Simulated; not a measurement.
# Bands by layer and vacuum level of the (110) face of fcc Ag (8-atom slab), part 3 of 3

How far below the vacuum do the levels of the (110) face of fcc Ag (8-atom slab) lie, and where along the normal do they sit? Spin–orbit coupling is left out of the bands unless a step names it.

From the literature, measured:
- Band energy, Shockley-type surface state, relative to Fermi level: -0.055 eV (high-resolution photoemission; clean Ag(110) crystal, earlier characterisation; 300 K; surface state, not a bulk band; from the group's earlier home-laboratory measurement, cited to a reference). Quoted in “Natural linewidth analysis of d-band photoemission from Ag(110)”, 2000, arxiv:cond-mat/0010057.

DFT, PBEsol, plane-wave PAW, default files, scalar-relativistic.

So far, work function, upper face (eV): step 2 (relaxation) 4.31.

## 3. Bands by layer (continued)

Regions along c: top from 14.4 to 20.4 Å, middle from 9.5 to 13.6 Å.

States with weight above 0.08 nearest the zero at X of the zone, within the window kept, -7.7 to 2.1 eV (levels that the program groups as degenerate share a row):

```
E (eV)  weight, total  weight, top  weight, middle
 -3.33           2.00         0.47            0.72
 -3.22           2.00         0.24            1.00
 -3.06           2.00         0.41            1.06
 -2.96           2.00         0.71            0.44
 -2.94           2.00         0.53            0.61
 -2.86           2.00         0.71            0.28
 -2.55           2.00         0.52            0.71
 -1.69           2.00         0.51            0.81
 -0.29           2.00         0.61            0.53
  1.55           2.00         0.86            0.14
```

States with weight above 0.08 nearest the zero at Y of the zone, within the window kept, -7.7 to 2.1 eV (levels that the program groups as degenerate share a row):

```
E (eV)  weight, total  weight, top  weight, middle
 -3.19           2.00         0.60            0.73
 -3.09           2.00         0.57            0.69
 -2.94           2.00         0.43            0.70
 -2.91           2.00         0.70            0.35
 -2.77           2.00         0.43            0.75
 -2.73           2.00         0.41            0.83
 -0.43           2.00         0.26            1.12
  0.03           2.00         0.60            0.40
  0.75           2.00         0.58            0.77
  1.67           2.00         0.59            0.54
```

States with weight above 0.08 nearest the zero at S of the zone, within the window kept, -7.7 to 2.1 eV (levels that the program groups as degenerate share a row):

```
E (eV)  weight, total  weight, top  weight, middle
 -3.80           2.00         0.71            0.39
 -3.79           2.00         0.69            0.57
 -3.63           2.00         0.43            0.63
 -3.15           2.00         0.44            0.83
 -2.95           2.00         0.07            1.49
 -2.90           2.00         0.66            0.38
 -2.85           2.00         0.85            0.14
 -2.73           2.00         0.50            0.68
  0.01           2.00         0.38            0.93
  1.38           2.00         0.65            0.41
```

The largest force component on a free atom is 0.025 eV/Å, so the atoms are at rest for these settings too. At the Fermi level the DOS is 2.66 states/eV a cell.

## 4. Core levels by total-energy differences

System of this step: Ag. The cell holds 32 atoms: 32 Ag. Cell: a = 8.171 Å, b = 5.778 Å, c = 23.111 Å, α = 90.0°, β = 90.0°, γ = 90.0°. It derives from Ag. How the cell was made: stoichiometric; both faces alike. Regions: L1, 4 atoms (4 Ag); L2, 4 atoms (4 Ag); L3, 4 atoms (4 Ag); mid, 8 atoms (8 Ag); rest, 12 atoms (12 Ag). Vacuum lies along c.

XPS shifts tell sites apart. Each chosen atom gets a core hole in a self-consistent pass of its own, in a cell repeated 2×2×1 to part the hole from its images.

File input.yaml:

```yaml
crystal:
  lattice:
    - [8.171, 0.0, 0.0]
    - [0.0, 5.777769509, 0.0]
    - [0.0, 0.0, 23.1110966409]
  atoms:
    - { symbol: Ag_h, position: [0.5, 0.0, 0.7110826302] }
    - { symbol: Ag, position: [0.5, 0.5, 0.7110826302] }
    - { symbol: Ag, position: [1.0, 0.0, 0.7110826302] }
    - { symbol: Ag, position: [1.0, 0.5, 0.7110826302] }
    - { symbol: Ag_h, position: [0.25, 0.25, 0.6555413615] }
    - { symbol: Ag, position: [0.25, 0.75, 0.6555413615] }
    - { symbol: Ag, position: [0.75, 0.25, 0.6555413615] }
    - { symbol: Ag, position: [0.75, 0.75, 0.6555413615] }
    - { symbol: Ag_h, position: [0.5, 0.0, 0.5910833363] }
    - { symbol: Ag, position: [0.5, 0.5, 0.5910833363] }
    - { symbol: Ag, position: [1.0, 0.0, 0.5910833363] }
    - { symbol: Ag, position: [1.0, 0.5, 0.5910833363] }
    - { symbol: Ag_h, position: [0.25, 0.25, 0.531249975] }
    - { symbol: Ag, position: [0.25, 0.75, 0.531249975] }
    - { symbol: Ag, position: [0.75, 0.25, 0.531249975] }
    - { symbol: Ag, position: [0.75, 0.75, 0.531249975] }
    - { symbol: Ag, position: [0.5, 0.0, 0.468750025] }
    - { symbol: Ag, position: [0.5, 0.5, 0.468750025] }
    - { symbol: Ag, position: [1.0, 0.0, 0.468750025] }
    - { symbol: Ag, position: [1.0, 0.5, 0.468750025] }
    - { symbol: Ag, position: [0.25, 0.25, 0.4089166637] }
    - { symbol: Ag, position: [0.25, 0.75, 0.4089166637] }
    - { symbol: Ag, position: [0.75, 0.25, 0.4089166637] }
    - { symbol: Ag, position: [0.75, 0.75, 0.4089166637] }
    - { symbol: Ag, position: [0.5, 0.0, 0.3444586385] }
    - { symbol: Ag, position: [0.5, 0.5, 0.3444586385] }
    - { symbol: Ag, position: [1.0, 0.0, 0.3444586385] }
    - { symbol: Ag, position: [1.0, 0.5, 0.3444586385] }
    - { symbol: Ag, position: [0.25, 0.25, 0.2889173698] }
    - { symbol: Ag, position: [0.25, 0.75, 0.2889173698] }
    - { symbol: Ag, position: [0.75, 0.25, 0.2889173698] }
    - { symbol: Ag, position: [0.75, 0.75, 0.2889173698] }
kpoints:
  mp_grid: { grid: [6, 8, 1] }
scf:
  occupations: { method: fermi_dirac, width: 0.05 }
  n_extra_bands: 8
hamiltonian:
  xc: pbesol
  pseudopotentials: { kind: paw }
output:
  forces: true
  write_potential: true
  volumetric_format: []
  core_levels:
    shells: { Ag_h: "3d" }
    counted_from: fermi_level
    add_spin: false
```

On the command line:

```sh
$ dft run input.yaml --threads 8 --pin off --max-ram 23552MiB --backend cpu --events-out ev --progress --plain --runs-dir out
```

Numbers of over 12 decimals in the logs are rounded to 6 here.

What it wrote:

```text
[...]
Crystal: 32 atoms, lattice volume = 1091.078 Å³
Basis set: ecut = 420 eV, 21337 PW (Γ), exchange–correlation on 120×80×320 points (8 copies of the dense FFT grid, shifted against one another)
Bands: 312, of which v1, the nominal top of the filled ones, is band 304 counted from 1 (303 counted from 0)
Symmetry: 1 space group operations
[...]
k-points: 26 of 48 (time reversal used)
[...]
SCF iter   1: F=—  HF=-240704.992714 eV  |F-HF|=—  |Δ(HF+E_count)|=         —  Δρ=6.75e-3  dr2=4.66e-1  ethr=1.77e-3  ⟨swp⟩=6.0  Hψ=31338  notcnv=0
[...]
SCF iter   7: F=-240704.886948 eV  HF=-240704.886948 eV  |F-HF|=5.61e-8  |Δ(HF+E_count)|=   1.01e-7  Δρ=2.50e-6  dr2=8.66e-8  ethr=1.64e-11  ⟨swp⟩=10.8  Hψ=66933  notcnv=0
SCF 1 converged in 7 iterations: F = -240704.886948 eV  dr2 = 8.66e-8
[...]
── core hole 1/4: 3d of Ag_h 0 ──
── 3d of Ag_h 0: 367.708 eV over the cell without the hole, in 11 iterations ──
── core hole 2/4: 3d of Ag_h 4 ──
── 3d of Ag_h 4: 367.878 eV over the cell without the hole, in 10 iterations ──
── core hole 3/4: 3d of Ag_h 8 ──
── 3d of Ag_h 8: 367.924 eV over the cell without the hole, in 11 iterations ──
── core hole 4/4: 3d of Ag_h 12 ──
── 3d of Ag_h 12: 367.916 eV over the cell without the hole, in 10 iterations ──
SCF converged after 7 iterations
Free energy (F): -240704.886948 eV
[...]
Internal energy: -240704.794970 eV  (E = F + TS)
E sigma→0 (E₀):  -240704.840959 eV
Entropy (-TS):   -0.091977 eV (-2.874 meV/atom)
Fermi energy:    6.456576 eV
[...]
--- Forces (eV/Å), atoms counted from 1 ---
  atom   1  Ag_h     0.00000002     0.00000004     0.00327661
  atom   2  Ag       0.00000002    -0.00000004     0.00327675
  atom   3  Ag      -0.00000002     0.00000006     0.00327663
  atom   4  Ag      -0.00000001    -0.00000005     0.00327673
  atom   5  Ag_h     0.00000003     0.00000003     0.00575288
  atom   6  Ag       0.00000003    -0.00000001     0.00575283
  atom   7  Ag       0.00000005     0.00000003     0.00575299
  atom   8  Ag       0.00000003    -0.00000003     0.00575291
  atom   9  Ag_h     0.00000001     0.00000002     0.02796122
  atom  10  Ag      -0.00000001    -0.00000000     0.02796119
  atom  11  Ag      -0.00000002     0.00000002     0.02796119
  atom  12  Ag      -0.00000002    -0.00000000     0.02796118
  atom  13  Ag_h     0.00000001    -0.00000001    -0.02585297
  atom  14  Ag      -0.00000000    -0.00000001    -0.02585297
  atom  15  Ag      -0.00000002    -0.00000002    -0.02585300
  atom  16  Ag      -0.00000001    -0.00000001    -0.02585294
  atom  17  Ag       0.00000003    -0.00000001     0.02585585
  atom  18  Ag       0.00000002    -0.00000001     0.02585583
  atom  19  Ag       0.00000001    -0.00000000     0.02585587
  atom  20  Ag      -0.00000000    -0.00000002     0.02585582
  atom  21  Ag      -0.00000003     0.00000002    -0.02796143
  atom  22  Ag      -0.00000000    -0.00000002    -0.02796142
  atom  23  Ag      -0.00000000     0.00000000    -0.02796142
  atom  24  Ag       0.00000000    -0.00000001    -0.02796140
  atom  25  Ag      -0.00000005     0.00000000    -0.00575642
  atom  26  Ag      -0.00000006    -0.00000000    -0.00575636
  atom  27  Ag      -0.00000009    -0.00000001    -0.00575634
  atom  28  Ag      -0.00000006     0.00000001    -0.00575630
  atom  29  Ag       0.00000001    -0.00000005    -0.00324769
  atom  30  Ag       0.00000001     0.00000002    -0.00324777
  atom  31  Ag      -0.00000001    -0.00000005    -0.00324761
  atom  32  Ag      -0.00000001     0.00000003    -0.00324773
  max |Σ_I F_I| component: 1.13e-4 eV/Å
--- Band table (eV; the first three rows and the last of 26) ---
  k-point 0: bands = [... 300 lower, 6.1005, 6.1631, 6.1631, 6.4659, 6.4659, 6.4872, 6.4872, 7.2015, ... 4 higher]
  k-point 1: bands = [... 300 lower, 5.9483, 6.1678, 6.1678, 6.1722, 6.3617, 6.3617, 7.2074, 7.3255, ... 4 higher]
  k-point 2: bands = [... 300 lower, 5.4159, 5.5860, 5.5860, 6.3823, 6.3936, 6.6623, 6.6623, 6.8511, ... 4 higher]
  k-point 25: bands = [... 300 lower, 6.0708, 6.0708, 6.0708, 6.0708, 7.7015, 7.7015, 7.7015, 7.7015, ... 4 higher]
--- Core levels from the Fermi level (as output.core_levels.counted_from types it; a hole's nearest image at 5.8 Å) ---
  the holes have no spin, as output.core_levels.add_spin types it
  atom         alike  shell      binding/eV   shift/eV difference/eV images/eV   SCF
  Ag_h 0           1     3d         367.708     +0.000       367.708         –    11
  Ag_h 4           1     3d         367.878     +0.170       367.878         –    10
  Ag_h 8           1     3d         367.924     +0.216       367.924         –    11
  Ag_h 12          1     3d         367.916     +0.208       367.916         –    10
  the dataset of Ag_h with a 3d hole: scattering error 0.007 eV; free atom: scalar-relativistic, large and small components
  the two lines of Ag_h's 3d: 3d3/2 +3.608 eV and 3d5/2 -2.405 eV off its levels, 2 : 3 in strength
```

Run time: 25 min. Hardware: 8 threads of Arm Neoverse V1, shared host; peak memory 15 GiB; 3.3 h of CPU time.

This step gave:

```
free energy               : -240704.8869 eV
energy at zero smearing   : -240704.8410 eV
smearing term TS          : 0.09198 eV
Fermi energy              : 6.457 eV
symmetry operations       : 1
work function, upper face : 4.309 eV
work function, lower face : 4.309 eV
```

Levels are total-energy differences with one electron taken from the core. The electron goes to the Fermi level, so the difference is a binding energy from E_F. The hole's nearest image is 5.8 Å away, and the holes carry no spin, so absolute levels are rough.

```
atom   region  shell  level (eV)  shift (eV)     j lines (eV)  doubts
 Ag1  layer 1     3d      367.71       -0.21  371.32 / 365.30       -
 Ag5  layer 2     3d      367.88       -0.04  371.49 / 365.47       -
 Ag9  layer 3     3d      367.92       +0.01  371.53 / 365.52       -
Ag13   middle     3d      367.92       +0.00  371.52 / 365.51       -
```

Levels of p, d and f shells are means over their two j lines, weighted by degeneracy; the splitting comes from the atom's own solve. Shifts count from the last listed atom of each element.

The Ag 3d lines of the listed atoms alone (other atoms of the cell aren't counted), as Gaussians 0.5 eV wide, no depth weighting. Table of intensity by Ag 3d level; read off at these points:

```
Ag 3d level (eV)  intensity (%)
         364.250         1.4e-4
         364.500         0.0231
         364.750           1.11
         365.000           15.0
         365.250           66.8
         365.463          100.0
         365.500           98.4
         365.750           43.9
         366.000           5.38
         366.250          0.177
         366.500        0.00144
         366.750              0
         367.000              0
         367.250              0
         367.500              0
         367.750              0
         368.000              0
         368.250              0
         368.500              0
         368.750              0
         369.000              0
         369.250              0
         369.500              0
         369.750              0
         370.000              0
         370.250              0
         370.500         0.0126
         370.750          0.612
         371.000           9.02
         371.250           42.3
         371.500           66.0
         371.750           31.5
         372.000           4.17
         372.250          0.145
         372.500        0.00128
```

## 5. Outcome

| Item | Value |
| --- | --- |
| work function | 4.31 eV |
| Ag 4d centre of the filled part above −10 eV, from the plotted curve, middle | -4.38 eV |
| Ag 4d centre of the filled part above −10 eV, from the plotted curve, layer 1 | -4.03 eV |
| Ag 4d centre of the filled part above −10 eV, from the plotted curve, layer 3 | -4.40 eV |
| Ag core shifts among the listed atoms, from the last listed one | -0.21 to +0.01 eV |

What this shows: The Fermi level of the (110) face of fcc Ag (8-atom slab) lies 4.31 eV below the vacuum. Only the strongest levels a point were stored, too few to count surface states. Core shifts: Ag -0.21 to +0.01 eV. Among the sites run, the most bound Ag 3d level is that of Ag9 (layer 3), bonded to 12 Ag; the least bound, 0.22 eV shallower, that of Ag1 (layer 1), bonded to 7 Ag. At 21.2 eV the valence spectrum has its highest listed peaks within 9.15 eV at 3.2 eV (Ag 4d) and 4.5 eV (Ag 4d). At 1486.7 eV the valence spectrum has its highest listed peaks within 9.15 eV at 3.2 eV (Ag 4d) and 4.5 eV (Ag 4d). The shell named is the one with most of the intensity, cross sections included, not always the one with most states there. In the main run, from 1486.7 eV towards hard X-rays the Ag 5s share grows by 16 points, as its cross section falls more slowly with photon energy than those of the shells it gains on. No difference from the measured values is worked out, since they weren't matched one to one with these outputs. Small or evenly spaced maxima in the DOS and spectra can be ripples of the k-mesh or the slab's few quantum-well levels. Spin–orbit coupling is left out, which matters for the heavy atoms here. The slab's own atoms span 9.8 Å, so bulk bands appear as a few quantum-well levels, and states of the two faces can mix.

[Logs are printed without paths, hosts, clocks, repeated set-up lines and the standing remarks that a program may print on its own settings, such as how far it seeks lower states.]

[Hosts, paths, dates, database ids (printed as entryN), source tags and the programs' standing remarks are cut or masked in the printed files.]

[Maps of the electrostatic potential energy from the program leave out the sawtooth potential of an applied field or a dipole correction, so their vacuum need not be flat; work functions include it.]
